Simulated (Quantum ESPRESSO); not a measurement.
# BaMn2P2: spin-resolved density of states

Where do the states of the two spins of BaMn2P2 lie?

Calculated with Quantum ESPRESSO 7.5; PBEsol; plane waves with GBRV 1.5 PBEsol potentials, no spin-orbit coupling.

## 1. The structure

It takes space group I4/mmm (No. 139, tetragonal). Conventional cell: a = 4.037 Å, b = 4.037 Å, c = 13.061 Å, α = 90.00°, β = 90.00°, γ = 90.00°. Ba has 8 P at 3.41 Å nearest. Mn has 4 P at 2.46 Å nearest. P has 4 Mn at 2.46 Å and 4 Ba at 3.41 Å nearest. Farther neighbours are not listed.

As a file:

```cif
data_structure
_symmetry_space_group_name_H-M 'P 1'
_symmetry_Int_Tables_number 1
_cell_length_a 7.1271
_cell_length_b 7.1271
_cell_length_c 7.1271
_cell_angle_alpha 147.096
_cell_angle_beta 147.096
_cell_angle_gamma 47.222
_cell_volume 106.43
loop_
_atom_site_label
_atom_site_type_symbol
_atom_site_fract_x
_atom_site_fract_y
_atom_site_fract_z
_atom_site_occupancy
Ba1 Ba 0.00000 0.00000 0.00000 1
Mn2 Mn 0.75000 0.25000 0.50000 1
Mn3 Mn 0.25000 0.75000 0.50000 1
P4 P 0.35700 0.35700 0.00000 1
P5 P 0.64300 0.64300 0.00000 1
```

The cell comes from the Crystallography Open Database.

## 2. Ground-state run

This state came out lowest in a comparison of starts that is told elsewhere.

pw.in reads:

```
&CONTROL
  calculation = 'scf'
  prefix = 'pwscf'
  outdir = './tmp'
  pseudo_dir = './pseudo'
  disk_io = 'low'
/
&SYSTEM
  ibrav = 0
  celldm(1) = 8
  nat = 5
  ntyp = 4
  ecutwfc = 40
  ecutrho = 280
  nbnd = 38
  occupations = 'smearing'
  smearing = 'fd'
  degauss = 0.00367493
  nspin = 2
  starting_magnetization(1) = 0
  starting_magnetization(2) = 0.2333
  starting_magnetization(3) = -0.2333
  starting_magnetization(4) = 0
/
&ELECTRONS
  conv_thr = 1d-08
  electron_maxstep = 150
  mixing_beta = 0.3
/
ATOMIC_SPECIES
Ba    137.3270 ba_pbesol_v1.uspp.F.UPF
Mn1    54.9380 mn_pbesol_v1.5.uspp.F.UPF
Mn2    54.9380 mn_pbesol_v1.5.uspp.F.UPF
P      30.9738 p_pbesol_v1.5.uspp.F.UPF
CELL_PARAMETERS alat
  -0.4768015228196    0.4768015228196    1.5426070571086
   0.4768015228196   -0.4768015228196    1.5426070571086
   0.4768015228196    0.4768015228196   -1.5426070571086
ATOMIC_POSITIONS crystal
Ba      0.0000000000    0.0000000000    0.0000000000
Mn1     0.7500000000    0.2500000000    0.5000000000
Mn2     0.2500000000    0.7500000000    0.5000000000
P       0.3570000000    0.3570000000    0.0000000000
P       0.6430000000    0.6430000000    0.0000000000
K_POINTS automatic
10 10 10 0 0 0
```

Command:

```sh
> OMP_NUM_THREADS=1 mpirun -n 4 pw.x -nk 4 -in pw.in > pw.out
```

The log of the run:

```text
Program PWSCF v.7.5 starts

     Message from routine setup:
     using ibrav=0 with symmetry is DISCOURAGED, use correct ibrav instead

     K-points division:     npool     =       4
     Subspace diagonalization in iterative solution of the eigenvalue problem:

     bravais-lattice index     =            0
     lattice parameter (alat)  =       8.0000  a.u.
     unit-cell volume          =     718.2250 (a.u.)^3
     number of atoms/cell      =            5
     number of atomic types    =            4
     number of electrons       =        50.00
     number of Kohn-Sham states=           38
     kinetic-energy cutoff     =      40.0000  Ry
     charge density cutoff     =     280.0000  Ry
     scf convergence threshold =      1.0E-08
     mixing beta               =       0.3000
     number of iterations used =            8  plain     mixing
     Exchange-correlation= SLA  PW   PSX  PSC
                           (   1   4  10   8   0   0   0)

     celldm(1)=   8.000000  celldm(2)=   0.000000  celldm(3)=   0.000000
     celldm(4)=   0.000000  celldm(5)=   0.000000  celldm(6)=   0.000000

     crystal axes: (cart. coord. in units of alat)
               a(1) = (  -0.476802   0.476802   1.542607 )
               a(2) = (   0.476802  -0.476802   1.542607 )
               a(3) = (   0.476802   0.476802  -1.542607 )

     reciprocal axes: (cart. coord. in units 2 pi/alat)
               b(1) = (  0.000000  1.048654  0.324127 )
               b(2) = (  1.048654  0.000000  0.324127 )
               b(3) = (  1.048654  1.048654  0.000000 )

     PseudoPot. # 1 for Ba read from file:
     ba_pbesol_v1.uspp.F.UPF
     Pseudo is Ultrasoft + core correction, Zval = 10.0

     PseudoPot. # 2 for Mn read from file:
     mn_pbesol_v1.5.uspp.F.UPF
     Pseudo is Ultrasoft + core correction, Zval = 15.0

     PseudoPot. # 3 for Mn read from file:
     mn_pbesol_v1.5.uspp.F.UPF
     Pseudo is Ultrasoft + core correction, Zval = 15.0

     PseudoPot. # 4 for P  read from file:
     p_pbesol_v1.5.uspp.F.UPF
     Pseudo is Ultrasoft + core correction, Zval =  5.0

     atomic species   valence    mass     pseudopotential
     Ba               10.00   137.32700     Ba( 1.00)
     Mn1              15.00    54.93800     Mn( 1.00)
     Mn2              15.00    54.93800     Mn( 1.00)
     P                 5.00    30.97380     P ( 1.00)

     Starting magnetic structure
     atomic species   magnetization
     Ba              0.000
     Mn1             0.233
     Mn2            -0.233
     P               0.000

      8 Sym. Ops. (no inversion) found

   Cartesian axes

     site n.     atom                  positions (alat units)
         1        Ba     tau(   1) = (   0.0000000   0.0000000   0.0000000  )
         2        Mn1    tau(   2) = (   0.0000000   0.4768015   0.7713035  )
         3        Mn2    tau(   3) = (   0.4768015   0.0000000   0.7713035  )
         4        P      tau(   4) = (  -0.0000000   0.0000000   1.1014214  )
         5        P      tau(   5) = (  -0.0000000  -0.0000000   1.9837927  )

     number of k points=   102  Fermi-Dirac smearing, width (Ry)=  0.0037

     Number of k-points >= 100: set verbosity='high' to print them.

     Dense  grid:    56809 G-vectors     FFT dimensions: (  72,  72,  72)

     Smooth grid:    24581 G-vectors     FFT dimensions: (  60,  60,  60)

     Check: negative core charge=   -0.000025
     Generating pointlists ...
     new r_m :   0.3324 (alat units)  2.6592 (a.u.) for type    1
     new r_m :   0.2392 (alat units)  1.9138 (a.u.) for type    2
     new r_m :   0.2392 (alat units)  1.9138 (a.u.) for type    3
     new r_m :   0.2392 (alat units)  1.9138 (a.u.) for type    4

     Initial potential from superposition of free atoms

     starting charge      48.9857, renormalised to      50.0000

     negative rho (up, down):  4.910E-02 4.910E-02
     Starting wfcs are   47 randomized atomic wfcs

     Self-consistent Calculation

     iteration #  1     ecut=    40.00 Ry     beta= 0.30
     Davidson diagonalization with overlap
     ethr =  1.00E-02,  avg # of iterations =  4.0

     negative rho (up, down):  4.722E-02 4.722E-02

     total energy              =    -523.08700865 Ry
     estimated scf accuracy    <       1.72368396 Ry

     total magnetization       =    -0.00 Bohr mag/cell
     absolute magnetization    =     6.65 Bohr mag/cell

     iteration #  2     ecut=    40.00 Ry     beta= 0.30
     Davidson diagonalization with overlap
     ethr =  3.45E-03,  avg # of iterations =  2.1

     negative rho (up, down):  4.684E-02 4.684E-02

     total energy              =    -523.16547500 Ry
     estimated scf accuracy    <       2.97970878 Ry

     total magnetization       =    -0.00 Bohr mag/cell
     absolute magnetization    =     5.51 Bohr mag/cell

     [... further iterations left out ...]

     iteration # 14     ecut=    40.00 Ry     beta= 0.30
     Davidson diagonalization with overlap
     ethr =  2.23E-10,  avg # of iterations =  1.9

     negative rho (up, down):  4.406E-02 4.406E-02

     total energy              =    -523.55269160 Ry
     estimated scf accuracy    <       0.00000001 Ry

     total magnetization       =     0.00 Bohr mag/cell
     absolute magnetization    =     7.48 Bohr mag/cell

     iteration # 15     ecut=    40.00 Ry     beta= 0.30
     Davidson diagonalization with overlap
     ethr =  2.84E-11,  avg # of iterations =  2.3

     negative rho (up, down):  4.406E-02 4.406E-02

     Magnetic moment per site  (integrated on atomic sphere of radius R)
     atom   1 (R=0.332)  charge=  7.8836  magn= -0.0000
     atom   2 (R=0.239)  charge= 13.1020  magn=  3.2803
     atom   3 (R=0.239)  charge= 13.1020  magn= -3.2802
     atom   4 (R=0.239)  charge=  3.0738  magn= -0.0000
     atom   5 (R=0.239)  charge=  3.0738  magn= -0.0000

     End of self-consistent calculation

     Number of k-points >= 100: set verbosity='high' to print the bands.

     the Fermi energy is    10.2832 ev

!    total energy              =    -523.55269161 Ry
     estimated scf accuracy    <          7.2E-10 Ry
     smearing contrib. (-TS)   =      -0.00022823 Ry
     internal energy E=F+TS    =    -523.55246338 Ry

     The total energy is F=E-TS. E is the sum of the following terms:
     one-electron contribution =    -369.27218035 Ry
     hartree contribution      =     202.92692069 Ry
     xc contribution           =     -92.11234943 Ry
     ewald contribution        =    -265.09485429 Ry

     total magnetization       =     0.00 Bohr mag/cell
     absolute magnetization    =     7.48 Bohr mag/cell

     convergence has been achieved in  15 iterations

=------------------------------------------------------------------------------=
   JOB DONE.
=------------------------------------------------------------------------------=
```

Run time: 5.3 min. Hardware: 4 MPI ranks of Arm Neoverse V2, shared host; peak memory 1.2 GiB.

Spin moment in the atom's sphere by atom:

```csv
atom,spin moment in the atom's sphere (μB)
Ba1,0.00
Mn2,3.28
Mn3,-3.28
P4,0.00
P5,0.00
```

Numbers from this step:

```
smearing term TS       : 0.003105 eV
magnetization          : 0 μB
absolute magnetization : 7.477 μB
final state            : antiferromagnetic
```

## 3. Projected density of states

projwfc.in reads:

```
&PROJWFC
  prefix = 'pwscf'
  outdir = './tmp'
  filpdos = 'pdos'
  ngauss = 0
  degauss = 0.01
  DeltaE = 0.05
  Emin = 1.28
  Emax = 15.28
/
```

Command:

```sh
> OMP_NUM_THREADS=1 mpirun -n 4 projwfc.x -nk 4 -in projwfc.in > projwfc.out
```

The log of the run:

```text
[banner, memory and clock lines left out]
Program PROJWFC v.7.5 starts

     [... lines left out ...]
     IMPORTANT: XC functional enforced from input :
     Exchange-correlation= PBESOL
                           (   1   4  10   8   0   0   0)
     Any further DFT definition will be discarded
     Please, verify this is what you really want

     G-vector sticks info

     Check: negative core charge=   -0.000025

     negative rho (up, down):  4.406E-02 4.406E-02

     Gaussian broadening (read from input): ngauss,degauss=   0    0.010000

     Calling projwave ....

  Problem Sizes
  natomwfc =           47
  nbnd     =           38
  nkstot   =          204
  npwx     =         3093
  nkb      =           97

     Atomic states used for projection
     (read from pseudopotential files):

     state #   1: atom   1 (Ba ), wfc  1 (l=0 m= 1)
     state #   2: atom   1 (Ba ), wfc  2 (l=1 m= 1)
     state #   3: atom   1 (Ba ), wfc  2 (l=1 m= 2)
     state #   4: atom   1 (Ba ), wfc  2 (l=1 m= 3)
     state #   5: atom   1 (Ba ), wfc  3 (l=2 m= 1)
     state #   6: atom   1 (Ba ), wfc  3 (l=2 m= 2)
     state #   7: atom   1 (Ba ), wfc  3 (l=2 m= 3)
     state #   8: atom   1 (Ba ), wfc  3 (l=2 m= 4)
     state #   9: atom   1 (Ba ), wfc  3 (l=2 m= 5)
     state #  10: atom   1 (Ba ), wfc  4 (l=0 m= 1)
     state #  11: atom   1 (Ba ), wfc  5 (l=1 m= 1)
     state #  12: atom   1 (Ba ), wfc  5 (l=1 m= 2)
     state #  13: atom   1 (Ba ), wfc  5 (l=1 m= 3)
     state #  14: atom   2 (Mn1), wfc  1 (l=0 m= 1)
     state #  15: atom   2 (Mn1), wfc  2 (l=1 m= 1)
     state #  16: atom   2 (Mn1), wfc  2 (l=1 m= 2)
     state #  17: atom   2 (Mn1), wfc  2 (l=1 m= 3)
     state #  18: atom   2 (Mn1), wfc  3 (l=0 m= 1)
     state #  19: atom   2 (Mn1), wfc  4 (l=2 m= 1)
     state #  20: atom   2 (Mn1), wfc  4 (l=2 m= 2)
     state #  21: atom   2 (Mn1), wfc  4 (l=2 m= 3)
     state #  22: atom   2 (Mn1), wfc  4 (l=2 m= 4)
     state #  23: atom   2 (Mn1), wfc  4 (l=2 m= 5)
     state #  24: atom   2 (Mn1), wfc  5 (l=1 m= 1)
     state #  25: atom   2 (Mn1), wfc  5 (l=1 m= 2)
     state #  26: atom   2 (Mn1), wfc  5 (l=1 m= 3)
     state #  27: atom   3 (Mn2), wfc  1 (l=0 m= 1)
     state #  28: atom   3 (Mn2), wfc  2 (l=1 m= 1)
     state #  29: atom   3 (Mn2), wfc  2 (l=1 m= 2)
     state #  30: atom   3 (Mn2), wfc  2 (l=1 m= 3)
     state #  31: atom   3 (Mn2), wfc  3 (l=0 m= 1)
     state #  32: atom   3 (Mn2), wfc  4 (l=2 m= 1)
     state #  33: atom   3 (Mn2), wfc  4 (l=2 m= 2)
     state #  34: atom   3 (Mn2), wfc  4 (l=2 m= 3)
     state #  35: atom   3 (Mn2), wfc  4 (l=2 m= 4)
     state #  36: atom   3 (Mn2), wfc  4 (l=2 m= 5)
     state #  37: atom   3 (Mn2), wfc  5 (l=1 m= 1)
     state #  38: atom   3 (Mn2), wfc  5 (l=1 m= 2)
     state #  39: atom   3 (Mn2), wfc  5 (l=1 m= 3)
     state #  40: atom   4 (P  ), wfc  1 (l=0 m= 1)
     state #  41: atom   4 (P  ), wfc  2 (l=1 m= 1)
     state #  42: atom   4 (P  ), wfc  2 (l=1 m= 2)
     state #  43: atom   4 (P  ), wfc  2 (l=1 m= 3)
     state #  44: atom   5 (P  ), wfc  1 (l=0 m= 1)
     state #  45: atom   5 (P  ), wfc  2 (l=1 m= 1)
     state #  46: atom   5 (P  ), wfc  2 (l=1 m= 2)
     state #  47: atom   5 (P  ), wfc  2 (l=1 m= 3)

 [... projections of the bands left out ...]

Lowdin Charges:

     Atom #   1: total charge =  10.0233, s =  2.1044, p =  6.6033, d =  1.3156,
                 spin up      =   5.0117, s =  1.0522,
                 spin up      =   5.0117, p =  3.3017, pz=  1.0930, px=  1.1043, py=  1.1043,
                 spin up      =   5.0117, d =  0.6578, dz2=  0.1117, dxz=  0.1517, dyz=  0.1517, dx2-y2=  0.0853, dxy=  0.1573,
                 spin down    =   5.0117, s =  1.0522,
                 spin down    =   5.0117, p =  3.3017, pz=  1.0930, px=  1.1043, py=  1.1043,
                 spin down    =   5.0117, d =  0.6578, dz2=  0.1117, dxz=  0.1517, dyz=  0.1517, dx2-y2=  0.0853, dxy=  0.1573,
                 polarization =  -0.0000, s = -0.0000, p = -0.0000, d = -0.0000,
     Atom #   2: total charge =  15.2318, s =  2.3749, p =  7.2591, d =  5.5978,
                 spin up      =   9.4822, s =  1.2202,
                 spin up      =   9.4822, p =  3.6965, pz=  1.2292, px=  1.2336, py=  1.2336,
                 spin up      =   9.4822, d =  4.5656, dz2=  0.9327, dxz=  0.9094, dyz=  0.9094, dx2-y2=  0.9298, dxy=  0.8843,
                 spin down    =   5.7496, s =  1.1547,
                 spin down    =   5.7496, p =  3.5626, pz=  1.1828, px=  1.1899, py=  1.1899,
                 spin down    =   5.7496, d =  1.0323, dz2=  0.1514, dxz=  0.2171, dyz=  0.2171, dx2-y2=  0.2051, dxy=  0.2417,
                 polarization =   3.7326, s =  0.0655, p =  0.1338, d =  3.5333,
     Atom #   3: total charge =  15.2318, s =  2.3749, p =  7.2591, d =  5.5978,
                 spin up      =   5.7496, s =  1.1547,
                 spin up      =   5.7496, p =  3.5626, pz=  1.1828, px=  1.1899, py=  1.1899,
                 spin up      =   5.7496, d =  1.0323, dz2=  0.1514, dxz=  0.2171, dyz=  0.2171, dx2-y2=  0.2051, dxy=  0.2417,
                 spin down    =   9.4822, s =  1.2202,
                 spin down    =   9.4822, p =  3.6965, pz=  1.2292, px=  1.2336, py=  1.2336,
                 spin down    =   9.4822, d =  4.5656, dz2=  0.9327, dxz=  0.9094, dyz=  0.9094, dx2-y2=  0.9298, dxy=  0.8843,
                 polarization =  -3.7326, s = -0.0655, p = -0.1338, d = -3.5333,
     Atom #   4: total charge =   4.6993, s =  1.2500, p =  3.4494, d =  0.0000,
                 spin up      =   2.3497, s =  0.6250,
                 spin up      =   2.3497, p =  1.7247, pz=  0.5879, px=  0.6002, py=  0.5366,
                 spin up      =   2.3497, d =  0.0000, dz2=  0.0000, dxz=  0.0000, dyz=  0.0000, dx2-y2=  0.0000, dxy=  0.0000,
                 spin down    =   2.3497, s =  0.6250,
                 spin down    =   2.3497, p =  1.7247, pz=  0.5879, px=  0.5366, py=  0.6002,
                 spin down    =   2.3497, d =  0.0000, dz2=  0.0000, dxz=  0.0000, dyz=  0.0000, dx2-y2=  0.0000, dxy=  0.0000,
                 polarization =  -0.0000, s = -0.0000, p = -0.0000, d =  0.0000,
     Atom #   5: total charge =   4.6993, s =  1.2500, p =  3.4494, d =  0.0000,
                 spin up      =   2.3497, s =  0.6250,
                 spin up      =   2.3497, p =  1.7247, pz=  0.5879, px=  0.5366, py=  0.6002,
                 spin up      =   2.3497, d =  0.0000, dz2=  0.0000, dxz=  0.0000, dyz=  0.0000, dx2-y2=  0.0000, dxy=  0.0000,
                 spin down    =   2.3497, s =  0.6250,
                 spin down    =   2.3497, p =  1.7247, pz=  0.5879, px=  0.6002, py=  0.5366,
                 spin down    =   2.3497, d =  0.0000, dz2=  0.0000, dxz=  0.0000, dyz=  0.0000, dx2-y2=  0.0000, dxy=  0.0000,
                 polarization =  -0.0000, s = -0.0000, p = -0.0000, d =  0.0000,
     Spilling Parameter:   0.0023
```

It took 4.2 s on 4 MPI ranks; peak memory 0.44 GiB; 18 s of CPU time.

The density of states has structure finer than the step of the table below, so its rows give means over 0.5 eV, whole bins alone (the curve runs from -9.00 to 5.05 eV). Peaks (eV: height): up -3.55: 5.72, -2.30: 3.49, 0.55: 3.56, 1.50: 3.74; down -3.55: 5.72, -2.30: 3.49, 0.55: 3.56, 1.50: 3.74; Ba1 p up -4.30: 0.0556, -3.60: 0.0842, 1.50: 0.0443, 4.40: 0.0926; Ba1 p down -4.30: 0.0556, -3.60: 0.0842, 1.50: 0.0443, 4.40: 0.0926; Mn2 d up = Mn3 d down -3.55: 2.73, -2.30: 2.26.

Gaussian broadening of 0.136 eV on the SCF mesh. Table of density of states by energy, zero at the Fermi level; means over each step; 7 of 8 lines; values in states/eV/cell:

| energy (eV) | up | down | Ba1 p up | Ba1 p down | Mn2 d up = Mn3 d down | Mn2 d down | Mn3 d up |
| --- | --- | --- | --- | --- | --- | --- | --- |
| -6.0 | 0 | 0 | 0 | 0 | 0 | 0 | 0 |
| -5.5 | 0.00184 | 0.00184 | 6.3e-6 | 6.3e-6 | 2.3e-4 | 7.3e-5 | 7.3e-5 |
| -5.0 | 0.866 | 0.866 | 0.0148 | 0.0148 | 0.116 | 0.0369 | 0.0369 |
| -4.5 | 2.12 | 2.12 | 0.0479 | 0.0479 | 0.350 | 0.0835 | 0.0835 |
| -4.0 | 1.38 | 1.38 | 0.0308 | 0.0308 | 0.448 | 0.0565 | 0.0565 |
| -3.5 | 4.20 | 4.20 | 0.0621 | 0.0621 | 1.90 | 0.126 | 0.126 |
| -3.0 | 2.75 | 2.75 | 0.0353 | 0.0353 | 1.11 | 0.158 | 0.158 |
| -2.5 | 2.30 | 2.30 | 0.0121 | 0.0121 | 1.37 | 0.162 | 0.162 |
| -2.0 | 2.81 | 2.81 | 0.0178 | 0.0178 | 1.51 | 0.308 | 0.308 |
| -1.5 | 2.00 | 2.00 | 0.0184 | 0.0184 | 0.945 | 0.310 | 0.310 |
| -1.0 | 1.94 | 1.94 | 0.0180 | 0.0180 | 0.715 | 0.355 | 0.355 |
| -0.5 | 1.42 | 1.42 | 0.0101 | 0.0101 | 0.490 | 0.341 | 0.341 |
| 0.0 | 0.432 | 0.432 | 0.00155 | 0.00155 | 0.0942 | 0.188 | 0.188 |
| 0.5 | 2.69 | 2.69 | 0.0252 | 0.0252 | 0.127 | 1.74 | 1.73 |
| 1.0 | 2.29 | 2.29 | 0.0238 | 0.0238 | 0.110 | 1.34 | 1.34 |
| 1.5 | 3.16 | 3.16 | 0.0314 | 0.0314 | 0.206 | 1.94 | 1.94 |
| 2.0 | 1.68 | 1.68 | 0.0101 | 0.0101 | 0.0547 | 0.844 | 0.844 |
| 2.5 | 1.24 | 1.24 | 0.0103 | 0.0103 | 0.0401 | 0.461 | 0.461 |
| 3.0 | 1.13 | 1.13 | 0.0244 | 0.0244 | 0.0273 | 0.184 | 0.184 |
| 3.5 | 1.99 | 1.99 | 0.0384 | 0.0384 | 0.0371 | 0.217 | 0.217 |
| 4.0 | 2.51 | 2.51 | 0.0678 | 0.0678 | 0.0376 | 0.237 | 0.237 |
| 4.5 | 2.43 | 2.43 | 0.0820 | 0.0820 | 0.0323 | 0.166 | 0.166 |

## 4. Summary of results

- state: antiferromagnetic
- largest moment in a sphere: 3.28 μB

**Reading.** The most distinct maxima of the density of states (up) lie at -3.55, -2.30, 0.55, 1.50 and 4.15 eV, the highest at -3.55 eV. These are Kohn–Sham states without spin–orbit coupling, on the mesh of the self-consistent run. The moments are opposed on like sites, so the totals of the two spins are equal and the projections on single atoms show the splitting.

[Logs and program files are shortened in this print: banners, set-up blocks, solver, clock and traceback lines can be left out without a mark of their own.]

[Logs are printed without paths, hosts, clocks, repeated set-up lines and the standing remarks that a program may print on its own settings, such as how far it seeks lower states.]

[Hosts, paths, dates, database ids (printed as entryN), source tags and the programs' standing remarks are cut or masked in the printed files.]

[Where a cell is said to come from a database of computed structures, the database is the Materials Project.]
